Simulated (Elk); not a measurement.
# NaCrO2: which magnetic order is lowest

Aim: find out whether NaCrO2 carries moments, and which collinear order costs least.

Method: Wu-Cohen GGA; all-electron APW+lo, Dirac cores, scalar-relativistic bands, in Elk 11.2.3 (patched build).

This is a report of a sequence of runs, with most program output left out.

### 1. Starting point

Symmetry: R-3m, No. 166, trigonal system. Conventional cell: a = 2.991 Å, b = 2.991 Å, c = 15.762 Å, α = 90.00°, β = 90.00°, γ = 120.00°. Na has 6 O at 2.34 Å nearest. Cr has 6 O at 2.02 Å nearest. Nearest to O lie 3 Cr at 2.02 Å and 3 Na at 2.34 Å. Farther neighbours and most contacts between anions are not listed.

The cell comes from a database of computed structures and need not be the stable phase.

### 2. Run 1 (ferro +)

The parallel start comes first: it fits the smallest cell, keeps the most symmetry and shows whether parallel moments form.

The last three numbers of an atom's line are a seed field in its sphere. It points against the wanted moment and shrinks by the factor reducebf each loop.

elk.in reads:

```
tasks
  0
  33
  73

xctype
  100 118 130

rgkmax
  7.0

nempty
  8

swidth
  0.005

reducebf
  0.6

epsengy
  1e-05

maxscl
  100

lmaxi
  3

spinpol
  .true.

sppath
  './'

avec
  2.82590058829 1.63153446523 9.92882967680
  -2.82590058829 1.63153446523 9.92882967680
  0.00000000000 -3.26306893064 9.92882967680

atoms
  3
  'Na.in'
  1
  0.5000000000 0.5000000000 0.5000000000   0.000000 0.000000 0.000000
  'Cr.in'
  1
  0.0000000000 0.0000000000 0.0000000000   0.000000 0.000000 -0.300000
  'O.in'
  2
  0.2671962800 0.2671962800 0.2671962800   0.000000 0.000000 0.000000
  0.7328037200 0.7328037200 0.7328037200   0.000000 0.000000 0.000000

ngridk
  8 8 8

plot3d
  0 0 0
  1 0 0
  0 1 0
  0 0 1
  28 28 28
```

Run with:

```sh
$ OMP_NUM_THREADS=4 elk
```

Run time: 2.2 min. Hardware: 4 threads of Arm Neoverse V2, shared host; peak memory 0.38 GiB; 8.3 min of CPU time.

Spin moment in the muffin-tin sphere by atom:

```tsv
atom	spin moment in the muffin-tin sphere (μB)
Na1	0.00
Cr2	2.71
O3	0.02
O4	0.02
```

Numbers from this step:

```
density of states at the Fermi level : 0.02493 states/eV/cell
moment between the spheres           : 0.2492 μB
magnetization                        : 2.997 μB
final state                          : ferromagnetic
```

After 20 cycles the largest moment stands at 2.71 μB.

### 3. Run 2 (antiferro q=(1/2,1/2,1/2) +-)

An opposed order shows whether the pairs that it reverses prefer unlike signs.

The cell is doubled to 8 atoms to hold this order. Its mesh is chosen so that both cells sample the same points.

elk.in reads:

```
tasks
  0

xctype
  100 118 130

rgkmax
  7.0

nempty
  8

swidth
  0.005

reducebf
  0.6

epsengy
  1e-05

maxscl
  100

lmaxi
  3

spinpol
  .true.

sppath
  './'

avec
  5.65180117658 3.26306893045 19.85765935360
  0.00000000000 3.26306893045 19.85765935360
  2.82590058829 -1.63153446541 19.85765935360

atoms
  3
  'Na.in'
  2
  0.7500000000 0.5000000000 0.5000000000   0.000000 0.000000 0.000000
  0.2500000000 0.5000000000 0.5000000000   0.000000 0.000000 0.000000
  'Cr.in'
  2
  0.0000000000 0.0000000000 0.0000000000   0.000000 0.000000 -0.300000
  0.5000000000 0.0000000000 0.0000000000   0.000000 0.000000 0.300000
  'O.in'
  4
  0.8664018600 0.2671962800 0.2671962800   0.000000 0.000000 0.000000
  0.3664018600 0.2671962800 0.2671962800   0.000000 0.000000 0.000000
  0.6335981400 0.7328037200 0.7328037200   0.000000 0.000000 0.000000
  0.1335981400 0.7328037200 0.7328037200   0.000000 0.000000 0.000000

ngridk
  4 8 8
```

Run with:

```sh
$ OMP_NUM_THREADS=4 elk
```

It took 7.7 min on 4 threads; peak memory 0.68 GiB.

Spin moment in the muffin-tin sphere by atom:

```tsv
atom	spin moment in the muffin-tin sphere (μB)
Na1	0.00
Na2	0.00
Cr3	2.71
Cr4	-2.71
O5	-0.02
O6	0.02
O7	0.02
O8	-0.02
```

Read from the output:

```yaml
density_of_states_at_the_fermi_level: 0.04593 states/eV/cell
moment_between_the_spheres: 0 μB
magnetization: 0 μB
final_state: antiferromagnetic
```

It lies 0.373 meV a seeded atom over the first start, and its largest moment is 2.71 μB against 2.71 μB.

### 4. Start 3: no spin polarisation

A run without seeds gives the energy of the state without moments.

elk.in reads:

```
tasks
  0

xctype
  100 118 130

rgkmax
  7.0

nempty
  8

swidth
  0.005

epsengy
  1e-05

maxscl
  100

lmaxi
  3

sppath
  './'

avec
  2.82590058829 1.63153446523 9.92882967680
  -2.82590058829 1.63153446523 9.92882967680
  0.00000000000 -3.26306893064 9.92882967680

atoms
  3
  'Na.in'
  1
  0.5000000000 0.5000000000 0.5000000000   0.000000 0.000000 0.000000
  'Cr.in'
  1
  0.0000000000 0.0000000000 0.0000000000   0.000000 0.000000 0.000000
  'O.in'
  2
  0.2671962800 0.2671962800 0.2671962800   0.000000 0.000000 0.000000
  0.7328037200 0.7328037200 0.7328037200   0.000000 0.000000 0.000000

ngridk
  8 8 8
```

Run with:

```sh
$ OMP_NUM_THREADS=4 elk
```

Run time: 20 s. Hardware: 4 threads; peak memory 0.15 GiB; 72 s of CPU time.

Numbers from this step:

| Quantity | Value |
| --- | --- |
| density of states at the Fermi level | 4.374 states/eV/cell |
| final state | non-magnetic (no spin polarisation) |

It lies 1001 meV a seeded atom over the first start.

### 5. Ranking

These are free energies at a smearing of 0.136 eV, so its entropy term is in the differences. They are divided by the number of seeded atoms, so that cells of unlike size compare. Wavevectors q in the names are fractions of the reciprocal vectors of the first run's cell.

Orders:

```tsv
start	final state	typed order kept	energy over the lowest (meV a seeded atom)	largest sphere moment (μB)	net moment (μB a primitive cell)	DOS at the Fermi level (states/eV a primitive cell)	mesh matched	CPU time (s)
ferro +	ferromagnetic	yes	0	2.709	2.997	0.02493	yes	495.4
antiferro q=(1/2,1/2,1/2) +-	antiferromagnetic	yes	0.3731	2.708	0	0.02296	yes	1710
no spin polarisation	non-magnetic	-	1001	0	0	4.374	yes	72.07
```

### 6. Spin–orbit coupling

Orbital moments arise only with spin–orbit coupling, and measured moments hold them.

The run goes on from the saved lowest state, with the moments along the z axis of the cell.

elk.in, as its differences from that of step 4:

```diff
@@ -1,3 +1,4 @@
 tasks
-  0
+  1
+  15
 
@@ -15,2 +16,5 @@
 
+reducebf
+  0.6
+
 epsengy
@@ -23,2 +27,11 @@
   3
+
+spinpol
+  .true.
+
+spinorb
+  .true.
+
+cmagz
+  .true.
 
@@ -39,3 +52,3 @@
   1
-  0.0000000000 0.0000000000 0.0000000000   0.000000 0.000000 0.000000
+  0.0000000000 0.0000000000 0.0000000000   0.000000 0.000000 -0.000300
   'O.in'
```

Run with:

```sh
$ OMP_NUM_THREADS=4 elk
```

The job ended after 2.2 min (4 threads; peak memory 0.4 GiB; 8.5 min of CPU time).

Spin moment in the muffin-tin sphere by atom:

```tsv
atom	spin moment in the muffin-tin sphere (μB)
Na1	0.00
Cr2	2.71
O3	0.02
O4	0.02
```

This step gave:

```yaml
density_of_states_at_the_fermi_level: 0.02507 states/eV/cell
moment_between_the_spheres: 0.2490 μB
magnetization: 2.996 μB
final_state: ferromagnetic
```

Orbital moment <L> in the sphere by atom:

```tsv
atom	x (μB)	y (μB)	z (μB)	size
Na1	0.0000	0.0000	0.0000	0.0000
Cr2	0.0000	0.0000	-0.0342	0.0342
O3	0.0000	0.0000	0.0016	0.0016
O4	0.0000	0.0000	0.0016	0.0016
```

### 7. Summary of results

```yaml
lowest_state_found: ferromagnetic (typed ferro +)
largest_site_moment: 2.71 μB
next_state: antiferromagnetic, 0.373 meV a seeded atom higher
energy_gained_by_spin_polarisation: 1001 meV a seeded atom
with_spin_orbit_coupling_largest_spin_moment_and_its_orbital_moment: 2.71 and -0.0342 μB
```

The lowest state found is ferromagnetic, reached from the start ferro +, with moments up to 2.71 μB. The two lowest states lie so close that the mesh, the functional or spin–orbit coupling could swap them. Forming the largest moments gains far more than ordering them, so they should outlast the ordering temperature. The orbital moment is almost quenched. Only 3 starts are shown; other collinear patterns, canted and longer-period orders are not. With a GGA and lmaxo under 10 this build's totals carry angular errors that reach some ten meV an atom in oxides, so smaller differences are in doubt.

[Logs and program files are shortened in this print: banners, set-up blocks, solver, clock and traceback lines can be left out without a mark of their own.]

[Logs are printed without paths, hosts, clocks, repeated set-up lines and the standing remarks that a program may print on its own settings, such as how far it seeks lower states.]

[Hosts, paths, dates, database ids (printed as entryN), source tags and the programs' standing remarks are cut or masked in the printed files.]

[Where a cell is said to come from a database of computed structures, the database is the Materials Project.]
